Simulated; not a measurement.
## In: what the settings do to the optical spectrum

Aim: to see which settings the spectrum of In depends on, and what each costs.

Method: DFT, PBE, plane-wave PAW, default files, scalar-relativistic, independent-particle optical response without local fields.

Report form: the programs' logs are mostly left out.

**1. The structure**

Symmetry: I4/mmm, No. 139, tetragonal system. The conventional cell has a = 3.251 Å, b = 3.251 Å, c = 4.947 Å, α = 90.00°, β = 90.00°, γ = 90.00°. Nearest to In lie 12 In at 3.25 to 3.38 Å.

**2. Spectrum**

The spectrum is a sum over vertical transitions between filled and empty bands at the fixed density, so many empty bands are needed.

The input, input.yaml:

```yaml
crystal:
  lattice:
    - [-1.62547, 1.62547, 2.4737]
    - [1.62547, -1.62547, 2.4737]
    - [1.62547, 1.62547, -2.4737]
  atoms:
    - { symbol: In, position: [0.0, 0.0, 0.0] }
kpoints:
  mp_grid: { grid: [13, 13, 13] }
scf:
  occupations: { method: fermi_dirac, width: 0.05 }
hamiltonian:
  xc: pbe
  pseudopotentials: { kind: paw }
output:
  optics:
    e_range: [0, 20]
    de: 0.05
    sigma: 0.1
    drude_damping: 0.1
    nscf_kmesh: { grid: [16, 16, 16] }
    bands: { spectra_wanted_up_to: 20 }
```

Run with:

```sh
$ dft run input.yaml --threads 4 --pin off --max-ram 8192MiB --backend cpu --events-out ev --progress --plain --runs-dir out
```

Run time: 27 s. Hardware: 4 threads of Arm Neoverse V1, shared host; peak memory 1.1 GiB; 1.7 min of CPU time.

Numbers from this step:

| Property | Result |
| --- | --- |
| main peak of the optical conductivity above 1 eV, first axis | 1.489 eV |
| centre of weight of the strongest loss peak in the window | 10.72 eV |
| Drude plasma energy, first axis | 10.31 eV |
| bands summed | 23 |
| spectra valid up to | 31.45 eV |
| program's estimate of the k-sum error in Im epsilon | 0.59 % |
| electrons in the f-sum | 10.29 |

The Im ε has structure finer than the step of the table below, so its rows give means over 0.5 eV, whole bins alone (the curve runs from 0.3 to 20 eV). Peaks (eV: height): E ∥ x or y 1.45: 44.9; E ∥ z 1.45: 38.3.

Im ε against photon energy; means over each step:

```
photon energy (eV)  E ∥ x or y   E ∥ z
               1.0        42.3    38.7
               1.5        37.7    32.6
               2.0        14.6    14.1
               2.5        8.15    8.19
               3.0        4.46    4.34
               3.5        2.77    2.73
               4.0        1.82    1.87
               4.5        1.25    1.32
               5.0       0.899   0.946
               5.5       0.660   0.677
               6.0       0.496   0.506
               6.5       0.377   0.390
               7.0       0.286   0.298
               7.5       0.228   0.230
               8.0       0.189   0.182
               8.5       0.156   0.148
               9.0       0.130   0.120
               9.5       0.106  0.0989
              10.0      0.0876  0.0837
              10.5      0.0729  0.0729
              11.0      0.0619  0.0610
              11.5      0.0545  0.0548
              12.0      0.0488  0.0511
              12.5      0.0450  0.0503
              13.0      0.0425  0.0519
              13.5      0.0398  0.0510
              14.0      0.0470  0.0531
              14.5       0.302   0.281
              15.0       0.456   0.445
              15.5       0.447   0.436
              16.0       0.447   0.424
              16.5       0.456   0.437
              17.0       0.469   0.449
              17.5       0.495   0.468
              18.0       0.531   0.518
              18.5       0.545   0.554
              19.0       0.522   0.546
              19.5       0.487   0.509
```

**3. Functional LDA**

The cell stays as it is, so only the potential changes with the functional.

This step: DFT, LDA, plane-wave PAW, default files, scalar-relativistic, independent-particle optical response without local fields.

input.yaml: that of step 2 with these lines changed.

```diff
@@ -12,3 +12,3 @@
 hamiltonian:
-  xc: pbe
+  xc: lda
   pseudopotentials: { kind: paw }
```

Run time: 27 s. Hardware: 4 threads; peak memory 1.1 GiB.

Read-outs, printed or worked out from the files:

```
main peak of the optical conductivity above 1 eV, first axis : 1.562 eV
centre of weight of the strongest loss peak in the window    : 10.69 eV
Drude plasma energy, first axis                              : 10.21 eV
spectra valid up to                                          : 31.50 eV
program's estimate of the k-sum error in Im epsilon          : 0.58 %
electrons in the f-sum                                       : 10.38
```

The Im ε, E ∥ x or y has structure finer than the step of the table below, so its rows give means over 0.5 eV, whole bins alone (the curve runs from 0.3 to 20 eV). Peaks (eV: height): base run 1.45: 44.9; functional LDA 1.50: 39.8.

The runs together, line E ∥ x or y. Table of Im ε, E ∥ x or y by photon energy; means over each step:

```
photon energy (eV)  base run  functional LDA
               1.0      42.3            39.7
               1.5      37.7            35.5
               2.0      14.6            15.1
               2.5      8.15            9.09
               3.0      4.46            4.98
               3.5      2.77            3.11
               4.0      1.82            2.04
               4.5      1.25            1.41
               5.0     0.899            1.01
               5.5     0.660           0.743
               6.0     0.496           0.561
               6.5     0.377           0.426
               7.0     0.286           0.323
               7.5     0.228           0.256
               8.0     0.189           0.214
               8.5     0.156           0.176
               9.0     0.130           0.150
               9.5     0.106           0.120
              10.0    0.0876          0.0986
              10.5    0.0729          0.0820
              11.0    0.0619          0.0697
              11.5    0.0545          0.0610
              12.0    0.0488          0.0541
              12.5    0.0450          0.0494
              13.0    0.0425          0.0466
              13.5    0.0398          0.0436
              14.0    0.0470          0.0831
              14.5     0.302           0.394
              15.0     0.456           0.473
              15.5     0.447           0.461
              16.0     0.447           0.463
              16.5     0.456           0.474
              17.0     0.469           0.491
              17.5     0.495           0.522
              18.0     0.531           0.563
              18.5     0.545           0.555
              19.0     0.522           0.535
              19.5     0.487           0.491
```

The conductivity's main peak above 1 eV goes from 1.49 to 1.56 eV, the Drude plasma energy along the first axis goes from 10.3 to 10.2 eV and the centre of weight of the strongest loss peak stays at 10.7 eV, at about the same cost.

**4. Functional r2SCAN**

r2SCAN is a meta-GGA; through the kinetic-energy density it tends to open gaps somewhat over a GGA.

This step: DFT, r2SCAN, plane-wave PAW, default files, scalar-relativistic, independent-particle optical response without local fields.

input.yaml: that of step 3 with these lines changed.

```diff
@@ -12,3 +12,3 @@
 hamiltonian:
-  xc: lda
+  xc: r2scan
   pseudopotentials: { kind: paw }
```

Wall time 63 s (4 threads); peak memory 1.3 GiB.

Read-outs, printed or worked out from the files:

* main peak of the optical conductivity above 1 eV, first axis: 1.584 eV
* centre of weight of the strongest loss peak in the window: 11.09 eV
* Drude plasma energy, first axis: 10.54 eV
* spectra valid up to: 33.11 eV
* program's estimate of the k-sum error in Im epsilon: 0.38 %
* electrons in the f-sum: 10.86

The Im ε, E ∥ x or y has structure finer than the step of the table below, so its rows give means over 0.5 eV, whole bins alone (the curve runs from 0.3 to 20 eV). Peaks (eV: height): base run 1.45: 44.9; functional r2SCAN 1.50: 44.0.

The runs together, line E ∥ x or y. The Im ε, E ∥ x or y by photon energy; means over each step:

```
photon energy (eV)  base run  functional r2SCAN
               1.0      42.3               47.7
               1.5      37.7               40.4
               2.0      14.6               16.5
               2.5      8.15               8.97
               3.0      4.46               4.86
               3.5      2.77               2.99
               4.0      1.82               1.96
               4.5      1.25               1.34
               5.0     0.899              0.959
               5.5     0.660              0.704
               6.0     0.496              0.526
               6.5     0.377              0.402
               7.0     0.286              0.308
               7.5     0.228              0.235
               8.0     0.189              0.190
               8.5     0.156              0.156
               9.0     0.130              0.129
               9.5     0.106              0.110
              10.0    0.0876             0.0948
              10.5    0.0729             0.0795
              11.0    0.0619             0.0670
              11.5    0.0545             0.0572
              12.0    0.0488             0.0505
              12.5    0.0450             0.0457
              13.0    0.0425             0.0423
              13.5    0.0398             0.0400
              14.0    0.0470             0.0382
              14.5     0.302             0.0369
              15.0     0.456              0.192
              15.5     0.447              0.416
              16.0     0.447              0.424
              16.5     0.456              0.416
              17.0     0.469              0.423
              17.5     0.495              0.433
              18.0     0.531              0.451
              18.5     0.545              0.476
              19.0     0.522              0.512
              19.5     0.487              0.503
```

The conductivity's main peak above 1 eV goes from 1.49 to 1.58 eV, the Drude plasma energy along the first axis goes from 10.3 to 10.5 eV and the centre of weight of the strongest loss peak goes from 10.7 to 11.1 eV, at 2.3 times the base run's time.

**5. Spin-orbit coupling**

Spin-orbit coupling splits p, d and f bands, most on heavy atoms, and doubles the states to solve for.

This step: DFT, PBE, plane-wave PAW, default files, with spin-orbit coupling, independent-particle optical response without local fields.

input.yaml: that of step 4 with these lines changed.

```diff
@@ -12,4 +12,7 @@
 hamiltonian:
-  xc: r2scan
-  pseudopotentials: { kind: paw }
+  xc: pbe
+  pseudopotentials: { kind: paw_fr }
+magnetization:
+  noncollinear: true
+  spin_orbit: true
 output:
```

The job ended after 3.8 min (4 threads; peak memory 2.4 GiB).

This step gave:

| Quantity | Value |
| --- | --- |
| main peak of the optical conductivity above 1 eV, first axis | 1.499 eV |
| centre of weight of the strongest loss peak in the window | 10.71 eV |
| Drude plasma energy, first axis | 10.18 eV |
| bands summed | 46 |
| spectra valid up to | 31.47 eV |
| program's estimate of the k-sum error in Im epsilon | 0.59 % |
| electrons in the f-sum | 10.29 |

The Im ε, E ∥ x or y has structure finer than the step of the table below, so its rows give means over 1 eV, whole bins alone (the curve runs from 0.3 to 20 eV). Peaks (eV: height): base run 1.4: 44.9; spin-orbit coupling 1.4: 45.0.

The runs together, line E ∥ x or y. Table of Im ε, E ∥ x or y by photon energy; means over each step:

```
photon energy (eV)  base run  spin-orbit coupling
                 1      55.5                 58.0
                 2      17.9                 18.5
                 3      4.69                 4.84
                 4      1.86                 1.91
                 5     0.913                0.936
                 6     0.502                0.513
                 7     0.290                0.296
                 8     0.189                0.193
                 9     0.131                0.134
                10    0.0881               0.0912
                11    0.0624               0.0650
                12    0.0491               0.0511
                13    0.0425               0.0441
                14    0.0851                0.150
                15     0.440                0.387
                16     0.448                0.455
                17     0.471                0.479
                18     0.530                0.530
                19     0.520                0.512
```

The conductivity's main peak above 1 eV goes from 1.49 to 1.50 eV, the Drude plasma energy along the first axis goes from 10.3 to 10.2 eV and the centre of weight of the strongest loss peak stays at 10.7 eV, at 8.5 times the base run's time.

**6. The ladder**

Times are for 4 threads of Arm Neoverse V1, shared host. The runs compared:

```
no.                  run  Drude plasma energy, first axis (eV)  main peak of the optical conductivity above 1 eV, first axis (eV)  centre of weight of the strongest loss peak in the window (eV)     time  memory (GiB)
  1             spectrum                                 10.31                                                              1.489                                                           10.72     27 s           1.1
  2       functional LDA                                 10.21                                                              1.562                                                           10.69     27 s           1.1
  3    functional r2SCAN                                 10.54                                                              1.584                                                           11.09     63 s           1.3
  4  spin-orbit coupling                                 10.18                                                              1.499                                                           10.71  3.8 min           2.4
```

**7. What came out**

```
main peak of the optical conductivity above 1 eV, first axis          : 1.49 eV
Drude plasma energy, first axis                                       : 10.3 eV
centre of weight of the strongest loss peak in the window, first axis : 10.7 eV
```

In words: The Drude plasma energy along the first axis moves most in “functional r2SCAN” (+2 %) and “spin-orbit coupling” (-1 %). It changes by under 1 % in “functional LDA”. Along x the bare Drude plasma energy is 10.3 eV; Re ε first rises through zero at 10.71 eV. Across the runs of step 6 the Drude plasma energy, first axis runs from 10.2 eV (spin-orbit coupling) to 10.5 eV (functional r2SCAN), while the wall time spans a factor of 8.6. In the base run ε includes the program's bounded estimate of what the bands above those summed add. The carriers' damping of 0.1 eV is typed, not computed; at 0.8 eV the carriers give 37 % of Im ε along the first axis; the rest comes from the sum over bands, which at low energy also holds close bands and the noise of the mesh. Spin-orbit coupling is left out of the base run although heavy atoms are present. The Fermi-Dirac width of 0.05 eV acts as an electron temperature of 580 K in the carriers' term.

[Logs are printed without paths, hosts, clocks, repeated set-up lines and the standing remarks that a program may print on its own settings, such as how far it seeks lower states.]

[Hosts, paths, dates, database ids (printed as entryN), source tags and the programs' standing remarks are cut or masked in the printed files.]
